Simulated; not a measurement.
**Monolayer CuS2: surface electronic structure**

How far below the vacuum do the levels of monolayer CuS2 lie, and where along the normal do they sit?

Calculated with an electronic-structure code; DFT, PBEsol, plane-wave PAW, default files, scalar-relativistic.

Most raw output is cut from this account.

## 1. Set-up

The structure is orthorhombic, space group Pbca (No. 61). The conventional cell has a = 5.563 Å, b = 5.664 Å, c = 7.031 Å, α = 90.00°, β = 90.00°, γ = 90.00°. Nearest to Cu lie 4 S at 2.32 to 2.34 Å. Nearest to S lie 1 S at 2.05 Å and 2 Cu at 2.32 to 2.34 Å. Farther neighbours and most contacts between anions are not listed.

## 2. The crystal that the slab is cut from

The crystal itself, as given and without relaxation, is the reference for what the surface changes.

input.yaml

```yaml
crystal:
  lattice:
    - [5.563211, 0.0, 0.0]
    - [0.0, 5.664288, 0.0]
    - [0.0, 0.0, 7.031274]
  atoms:
    - { symbol: Cu, position: [0.0, 0.0, 0.0] }
    - { symbol: Cu, position: [0.5, 0.5, 0.0] }
    - { symbol: Cu, position: [0.0, 0.5, 0.5] }
    - { symbol: Cu, position: [0.5, 0.0, 0.5] }
    - { symbol: S, position: [0.389494, 0.887603, 0.926531] }
    - { symbol: S, position: [0.889494, 0.612397, 0.073469] }
    - { symbol: S, position: [0.610506, 0.387603, 0.573469] }
    - { symbol: S, position: [0.110506, 0.112397, 0.426531] }
    - { symbol: S, position: [0.889494, 0.887603, 0.573469] }
    - { symbol: S, position: [0.389494, 0.612397, 0.426531] }
    - { symbol: S, position: [0.110506, 0.387603, 0.926531] }
    - { symbol: S, position: [0.610506, 0.112397, 0.073469] }
kpoints:
  mp_grid: { grid: [4, 4, 4] }
scf:
  occupations: { method: fermi_dirac, width: 0.05 }
  n_extra_bands: 4
hamiltonian:
  xc: pbesol
  pseudopotentials: { kind: paw }
output:
  forces: true
  stress: true
```

Run with:

```sh
$ dft run input.yaml --threads 4 --pin off --max-ram 12288MiB --backend cpu --events-out ev --progress --plain --runs-dir out
```

Run time: 7.7 s. Hardware: 4 threads of Arm Neoverse V1, shared host; peak memory 0.83 GiB.

Numbers from this step:

```yaml
free_energy: -33435.4517 eV
energy_at_zero_smearing: -33435.4195 eV
smearing_term_ts: 0.06432 eV
fermi_energy: 7.735 eV
symmetry_operations: 8
pressure: -4.119 GPa
```

At this lattice the functional leaves a pressure of -4.1 GPa, which narrows the bands against the functional's own equilibrium.

The run ends at a pressure of -4.12 GPa, with forces up to 0.15 eV/Å.

## 3. Relaxing the atoms

System of this step: CuS2. The cell holds 6 atoms: 4 S and 2 Cu. Its edges and angles: a = 5.563 Å, b = 5.664 Å, c = 16.033 Å, α = 90.0°, β = 90.0°, γ = 90.0°. It derives from CuS2. How the cell was made: sheets cut from a layered crystal; 1 sheet. Regions: L1, 2 atoms (2 S); L2, 2 atoms (2 Cu); L3, 2 atoms (2 S). Vacuum lies along c.

The cut or typed positions aren't at rest, and spectra shift with geometry, so the relaxation comes first. A dispersion term is on.

input.yaml

```yaml
crystal:
  lattice:
    - [5.563211, 0.0, 0.0]
    - [0.0, 5.664288, 0.0]
    - [0.0, 0.0, 16.033161339]
  atoms:
    - { symbol: S, position: [0.610506, 0.387603, 0.532219514] }
    - { symbol: S, position: [0.889494, 0.887603, 0.532219514] }
    - { symbol: Cu, position: [0.0, 0.5, 0.5] }
    - { symbol: Cu, position: [0.5, 0.0, 0.5] }
    - { symbol: S, position: [0.110506, 0.112397, 0.467780486] }
    - { symbol: S, position: [0.389494, 0.612397, 0.467780486] }
kpoints:
  mp_grid: { grid: [6, 6, 1] }
scf:
  occupations: { method: fermi_dirac, width: 0.05 }
  n_extra_bands: 8
hamiltonian:
  xc: pbesol
  pseudopotentials: { kind: paw }
  dispersion: d3bj
output:
  forces: true
  write_potential: true
  volumetric_format: []
relax:
  f_tol: 0.03
  max_steps: 45
  cell: { fix: [c, alpha, beta] }
```

It took 35 s on 4 threads; peak memory 1 GiB.

Relaxation path:

| step | energy less that of the first step (eV) | largest force component (eV/Å) | pressure (GPa) | volume (Å³) |
| --- | --- | --- | --- | --- |
| 1 | 0.0000 | 0.3410 | -1.00 | 505.23 |
| 2 | -0.1126 | 0.2303 | -0.53 | 493.34 |
| 3 | -0.1622 | 0.0441 | 0.16 | 479.79 |
| 4 | -0.1688 | 0.0762 | -0.01 | 487.14 |
| 5 | -0.1702 | 0.0030 | 0.00 | 488.30 |
| 6* | -0.1694 | 0.0029 | 0.00 | 488.30 |

Relaxation steps marked * repeat the geometry before them on a plane-wave basis chosen anew for their cell, so energy and pressure can jump there.

Forces are held to the 4 operations that the run works with; a distortion that breaks them can't arise in this run.

| cell as run | before | after | change |
| --- | --- | --- | --- |
| a (Å) | 5.563 | 5.473 | -1.6 % |
| b (Å) | 5.664 | 5.564 | -1.8 % |

The atoms that moved most (Å, along periodic axes as changes of fractional coordinates times the final cell, across vacuum about the mean position):

| atom | dx | dy | dz | length |
| --- | --- | --- | --- | --- |
| S6 | -0.040 | 0.047 | 0.075 | 0.097 |
| S5 | 0.040 | 0.047 | 0.075 | 0.097 |
| S1 | 0.040 | -0.047 | -0.075 | 0.097 |
| S2 | -0.040 | -0.047 | -0.075 | 0.097 |

The relaxed structure:

```xyz
6
Lattice="5.4733 0.0000 0.0000 0.0000 5.5643 0.0000 0.0000 0.0000 16.0332" Properties=species:S:1:pos:R:3
S     3.3815    2.1101    8.4586
S     4.8285    4.8923    8.4586
Cu    0.0000    2.7822    8.0166
Cu    2.7367    0.0000    8.0166
S     0.6448    0.6721    7.5746
S     2.0918    3.4543    7.5746
```

Numbers from this step:

```
free energy               : -16717.9014 eV
energy at zero smearing   : -16717.8766 eV
smearing term TS          : 0.04968 eV
Fermi energy              : -1.995 eV
symmetry operations       : 4
pressure                  : 0.001151 GPa
work function, upper face : 4.908 eV
work function, lower face : 4.908 eV
```

The relaxation ends with a largest force component of 0.0029 eV/Å.

## 4. Layer-resolved bands, DOS and potential

The main run: bands along the zone's path, the projected DOS and the planar potential.

input.yaml

```yaml
crystal:
  lattice:
    - [5.4733419541, 0.0, 0.0]
    - [0.0, 5.5643421897, 0.0]
    - [0.0, 0.0, 16.033161339]
  atoms:
    - { symbol: S, position: [0.6178157374, 0.3792159629, 0.5275670664] }
    - { symbol: S, position: [0.8821842626, 0.8792159629, 0.5275670664] }
    - { symbol: Cu, position: [0.0, 0.5, 0.5] }
    - { symbol: Cu, position: [0.5, 0.0, 0.5] }
    - { symbol: S, position: [0.1178157374, 0.1207840371, 0.4724329336] }
    - { symbol: S, position: [0.3821842626, 0.6207840371, 0.4724329336] }
kpoints:
  mp_grid: { grid: [8, 8, 1] }
scf:
  occupations: { method: fermi_dirac, width: 0.05 }
  n_extra_bands: 9
hamiltonian:
  xc: pbesol
  pseudopotentials: { kind: paw }
output:
  forces: true
  write_potential: true
  volumetric_format: []
  efg: { contact_densities: true }
  dos:
    projected: true
    de: 0.05
    e_range: [-30, 12]
    method: { smearing: { sigma: 0.15, scheme: gaussian } }
  eigenstates:
    kpoints:
      - [0.5, 0.0, 0.0]
      - [0.45833333, 0.0, 0.0]
      - [0.41666667, 0.0, 0.0]
      - [0.375, 0.0, 0.0]
      - [0.33333333, 0.0, 0.0]
      - [0.29166667, 0.0, 0.0]
      # [... 40 more points ...]
      - [0.5, 0.08333333, 0.0]
      - [0.5, 0.04166667, 0.0]
    e_range: [-8.0, 4.0]
    unfold:
      supercell_matrix: [[1, 0, 0], [0, 1, 0], [0, 0, 1]]
      layers:
        axis: 3
        edges: [0.22295, 0.441247, 0.462578, 0.537422, 0.558752, 0.777049]
```

The job ended after 24 s (4 threads; peak memory 1.1 GiB; 91 s of CPU time).

Numbers from this step:

```yaml
free_energy: -16717.1880 eV
energy_at_zero_smearing: -16717.1633 eV
smearing_term_ts: 0.04936 eV
fermi_energy: -1.993 eV
zero_of_energy: Fermi level
share_of_occupied_states_in_no_projected_shell: 0.0111 of the occupied states in the window
dos_at_the_fermi_level: 5.581 states/eV/cell
work_function_upper_face: 4.905 eV
work_function_lower_face: 4.905 eV
```

A(k,E), total over k along the path and E. Zero: Fermi level.

Values in eV⁻¹, 12 rows by 16 columns, each cell a mean:
```
2.2 1.2 0.7 1.1 1.2 0.5 0.9 2.0 2.1 0.4 0.1 0.0 0.0 0.1 0.5 2.1
0.2 1.1 0.8 0.1 0.1 0.9 0.6 0.1 0.1 0.1 0.1 0.0 0.0 0.1 0.1 0.2
2.2 1.3 1.2 1.2 1.2 1.2 1.9 2.4 2.3 1.9 0.4 0.1 0.1 1.1 2.1 2.2
1.0 1.3 1.2 1.2 1.2 1.3 1.2 1.3 0.9 0.7 2.2 2.4 2.5 1.5 0.4 0.7
1.4 1.2 1.2 1.2 1.2 1.2 1.3 1.4 1.8 2.3 2.6 2.6 2.4 2.4 2.2 1.7
4.3 4.0 3.2 2.8 2.8 3.1 4.4 4.5 4.9 4.7 4.7 5.1 4.7 4.3 4.2 4.1
5.4 5.4 6.3 6.8 7.2 6.7 5.3 4.5 4.5 5.6 7.0 6.3 6.4 6.3 5.2 5.3
2.6 3.2 3.2 2.7 2.5 2.5 2.6 3.4 3.1 1.8 0.6 0.7 0.7 1.4 2.7 2.3
4.1 2.9 3.1 3.0 2.6 3.4 4.1 4.2 4.1 4.2 2.8 2.3 2.4 2.4 3.1 4.2
0.7 1.2 1.3 2.1 2.6 1.4 0.8 0.2 0.2 0.5 1.8 2.4 2.4 2.1 1.3 0.5
0.2 0.6 2.1 2.1 1.9 2.2 1.2 0.2 0.2 1.1 2.3 2.4 2.3 2.3 0.7 0.2
2.3 1.8 0.3 0.1 0.1 0.2 1.3 2.1 2.1 1.3 0.2 0.1 0.1 0.2 1.7 2.3
```
Columns: k along the path (Å⁻¹) from 0 to 2.28; rows upwards: E (eV) from -7.7 to 2.03.

A(k,E), top over k along the path and E. Zero: Fermi level.

Ten even steps from '_' (0.00 eV⁻¹) to '@' (0.75 eV⁻¹), each cell a mean:
```
####++..____..::..____..--**####**..__________________::**##
________..::____..::________________________________________
______....__________::______________________________________
__....________________....__________________________________
----::::::::::::----::::--======::..________________::--==--
________________________________::--====________..==::______
__--==++====================..________..----..--::__________
**::______................::##%%##**::__..**@@%%++##**##****
__::::::..............::--::______..++%%##--....::..________
________..............______________..::::__________________
++++++==----::::::::--++++++++****++++==++##%%****++**++++++
::..::::------::::----::..............------::----::::::::::
==--::::::--==****==::::::::::::----==::..______..----::----
--==++============++++++--::::--::..________________::------
..::==++++--......____..--**%%##**--::....____..::++++++::..
==--::..::--..__..::==++++++------++****++++++++==......::--
++--::____..==++++--::::::..____..::--==----::----========++
____..::::....::......__________________..::::::..__________
____________::::::..________________________..______________
________::::........::::____________..----::::::----..______
------::..____________..------------..______________::------
____________________________________________________________
```
Columns: k along the path (Å⁻¹) from 0 to 2.28; rows upwards: E (eV) from -7.7 to 2.03.

A(k,E), middle over k along the path and E. Zero: Fermi level.

Ten even steps from '_' (0.0 eV⁻¹) to '@' (7.1 eV⁻¹), each cell a mean:
```
::::..______......______..::::::::______________________::::
__________..______..________________________________________
______....__________..______________________________________
__..::________________..____________________________________
--::....................::------::..________________..------
________________________________..::==--________..--::______
__..........................__________..----::==::__________
--..________________________::----::..____::==--::::::--::--
__..........................________::----..____..__________
________..............______________..::::__________________
##%%##**++==========++##%%%%%%@@@@%%%%****%%@@######%%######
++++**######**##**######**++++++++++++##@@@@%%@@%%##****++++
****++++****%%@@@@%%##++++++====++**%%%%++++====++##**++++**
::----::::::::::::------::::------::______________..::--::::
....::----..____________..--==--::....__________..::----::..
------------::::::::--==========--::::::::::::::::______..--
--::......::--------::::--..____::------::::..::::----------
______........::::....____________________........__________
____________::::::..______________________....______________
______..::--......::--::____________..----------==--..______
------::..____________::------------..______________::------
____________________________________________________________
```
Columns: k along the path (Å⁻¹) from 0 to 2.28; rows upwards: E (eV) from -7.7 to 2.03.

Peaks of A(k,E) at the labelled points: for each region the eleven nearest the zero at most, each over 6 % of that point's highest, and the highest may be left out; weight and spread sum the levels within three half widths or 0.3 eV, so near peaks share levels. Peaks of the spectral function, the first 40 of 122 rows:

| point | weight on | E (eV) | A (1/eV) | weight near the peak | rms spread of levels (eV) |
| --- | --- | --- | --- | --- | --- |
| X | total | -7.18 | 12.76 | 2 | 0 |
| X | total | -5.18 | 12.41 | 2 | 0 |
| X | total | -4.66 | 12.57 | 2 | 0 |
| X | total | -3.78 | 13.08 | 2 | 0 |
| X | total | -3.4 | 13.96 | 4 | 0.091 |
| X | total | -3.22 | 13.91 | 4 | 0.091 |
| X | total | -2.72 | 17.21 | 4 | 0.038 |
| X | total | -2.66 | 17.19 | 4 | 0.038 |
| X | total | -1.24 | 12.6 | 2 | 0 |
| X | total | 0.22 | 12.74 | 2 | 0 |
| X | total | 1.9 | 12.72 | 2 | 0 |
| X | top | -7.18 | 0.803 | 0.126 | 0 |
| X | top | -5.18 | 1.223 | 0.198 | 0 |
| X | top | -4.66 | 1.057 | 0.168 | 0 |
| X | top | -3.78 | 1.182 | 0.184 | 0 |
| X | top | -3.4 | 0.578 | 0.13 | 0.088 |
| X | top | -3.22 | 0.365 | 0.13 | 0.088 |
| X | top | -2.72 | 0.991 | 0.228 | 0.037 |
| X | top | -2.66 | 0.97 | 0.228 | 0.037 |
| X | top | -1.24 | 1.735 | 0.276 | 0 |
| X | top | 0.22 | 1.115 | 0.175 | 0 |
| X | top | 1.9 | 1.769 | 0.278 | 0 |
| X | middle | -7.18 | 8.674 | 1.36 | 0 |
| X | middle | -5.18 | 7.911 | 1.273 | 0 |
| X | middle | -4.66 | 8.487 | 1.351 | 0 |
| X | middle | -3.78 | 8.477 | 1.285 | 0 |
| X | middle | -3.4 | 11.62 | 3.398 | 0.091 |
| X | middle | -3.22 | 11.93 | 3.398 | 0.091 |
| X | middle | -2.72 | 12.74 | 2.998 | 0.037 |
| X | middle | -2.66 | 13.06 | 2.998 | 0.037 |
| X | middle | -1.24 | 7.306 | 1.158 | 0 |
| X | middle | 0.22 | 8.721 | 1.37 | 0 |
| X | middle | 1.9 | 6.573 | 1.033 | 0 |
| Γ | total | -3.44 | 10.09 | 5 | 0.141 |
| Γ | total | -3.34 | 13.74 | 5 | 0.146 |
| Γ | total | -3.08 | 13.47 | 4 | 0.128 |
| Γ | total | -2.78 | 7.214 | 2 | 0.106 |
| Γ | total | -2.56 | 6.936 | 2 | 0.106 |
| Γ | total | -1.96 | 6.523 | 1 | 0 |
| Γ | total | -0.98 | 6.281 | 1 | 0 |

The DOS has structure finer than the step of the table below, so its rows give means over 1 eV, whole bins alone (the curve runs from -18.0 to 5.28 eV). Peaks (eV: height): total -11.7: 8.05, -4.6: 8.84, -3.2: 15.8, -2.7: 16.9; Cu 3d -4.6: 2.93, -3.1: 13.0, -2.7: 13.3; S 3p -7.0: 4.50, -4.6: 5.53, -1.0: 3.33, 0.0: 3.91; S 3s -15.5: 4.11, -11.7: 6.48; Cu 4s -11.9: 0.416, -7.0: 0.386, -2.6: 0.596, 3.8: 1.60.

* holds the states left over by the projection beside any projected weight of its own. The DOS by E, zero at the Fermi level; means over each step; values in states/eV/cell:

| E (eV) | total | Cu 3d | S 3p | S 3s | Cu 4s | Cu 4p* |
| --- | --- | --- | --- | --- | --- | --- |
| -17 | 5.0e-4 | 0 | 3.3e-5 | 3.6e-4 | 9.4e-5 | 0 |
| -16 | 2.23 | 0.0221 | 0.217 | 1.76 | 0.217 | 6.4e-4 |
| -15 | 1.77 | 0.0347 | 0.233 | 1.47 | 0.0250 | 6.1e-4 |
| -14 | 0 | 0 | 0 | 0 | 0 | 0 |
| -13 | 4.0e-4 | 2.2e-5 | 5.4e-5 | 2.7e-4 | 4.8e-5 | 0 |
| -12 | 3.76 | 0.140 | 0.448 | 2.93 | 0.219 | 0.0179 |
| -11 | 0.244 | 0.00509 | 0.0279 | 0.204 | 0.00518 | 0.00168 |
| -10 | 0 | 0 | 0 | 0 | 0 | 0 |
| -9 | 0 | 0 | 0 | 0 | 0 | 0 |
| -8 | 0.00115 | 8.4e-5 | 9.5e-4 | 1.9e-5 | 9.0e-5 | 1.4e-5 |
| -7 | 3.22 | 0.390 | 2.47 | 0.108 | 0.213 | 0.0382 |
| -6 | 2.19 | 0.427 | 1.46 | 0.122 | 0.153 | 0.0291 |
| -5 | 5.75 | 1.94 | 3.51 | 0.157 | 0.0842 | 0.0699 |
| -4 | 5.64 | 2.75 | 2.64 | 0.118 | 0.0515 | 0.0782 |
| -3 | 13.8 | 11.0 | 2.36 | 0.0862 | 0.210 | 0.111 |
| -2 | 3.21 | 1.64 | 1.34 | 0.122 | 0.0559 | 0.0521 |
| -1 | 2.66 | 0.508 | 1.97 | 0.0671 | 0.0310 | 0.0844 |
| 0 | 2.84 | 0.694 | 1.94 | 0.0952 | 0.0265 | 0.0859 |
| 1 | 0.604 | 0.139 | 0.411 | 0.0181 | 0.00594 | 0.0306 |
| 2 | 2.64 | 0.0891 | 1.80 | 0.267 | 0.111 | 0.369 |
| 3 | 1.56 | 0.0414 | 1.12 | 0.0990 | 0.0416 | 0.258 |
| 4 | 4.37 | 0.0297 | 0.496 | 0.158 | 0.887 | 2.80 |

This run's widths, added to any smearing of the DOS itself: Gaussian 0.1 eV, Lorentzian 0.05 eV plus 0.03 an eV of depth. Intensity against binding energy, zero at the Fermi level; values in % of the maximum within 13 eV:

| binding energy (eV) | 21.2 eV | 40.8 eV | 900 eV | 1486.7 eV | 8047.8 eV |
| --- | --- | --- | --- | --- | --- |
| -1 | 0.477 | 0.286 | 0.321 | 0.352 | 0.216 |
| 0 | 22.9 | 8.01 | 9.92 | 11.2 | 6.76 |
| 1 | 33.6 | 9.86 | 12.8 | 14.7 | 8.99 |
| 2 | 24.9 | 16.2 | 17.8 | 19.3 | 11.2 |
| 3 | 87.6 | 88.7 | 88.7 | 88.7 | 25.3 |
| 4 | 39.7 | 20.8 | 23.2 | 24.9 | 11.7 |
| 5 | 47.9 | 22.2 | 25.5 | 27.8 | 14.4 |
| 6 | 16.8 | 5.66 | 7.40 | 8.86 | 8.25 |
| 7 | 33.5 | 7.64 | 11.1 | 13.7 | 12.6 |
| 8 | 1.62 | 0.560 | 0.781 | 0.992 | 1.16 |
| 9 | 0.571 | 0.309 | 0.479 | 0.687 | 1.19 |
| 10 | 0.318 | 0.329 | 0.631 | 1.04 | 2.32 |
| 11 | - | 1.07 | 2.51 | 4.52 | 11.4 |
| 12 | - | 6.84 | 16.4 | 29.9 | 76.4 |
| 13 | - | 0.559 | 1.30 | 2.32 | 5.84 |
| 14 | - | 0.450 | 1.08 | 1.95 | 4.93 |
| 15 | - | 2.95 | 7.44 | 13.7 | 35.2 |
| 16 | - | 3.45 | 9.03 | 16.9 | 44.9 |
| 17 | - | 0.398 | 0.999 | 1.84 | 4.81 |
| 18 | - | 0.148 | 0.352 | 0.635 | 1.61 |

[end of part 1 of 2]

[Logs are printed without paths, hosts, clocks, repeated set-up lines and the standing remarks that a program may print on its own settings, such as how far it seeks lower states.]

[Hosts, paths, dates, database ids (printed as entryN), source tags and the programs' standing remarks are cut or masked in the printed files.]

[Maps of the electrostatic potential energy from the program leave out the sawtooth potential of an applied field or a dipole correction, so their vacuum need not be flat; work functions include it.]
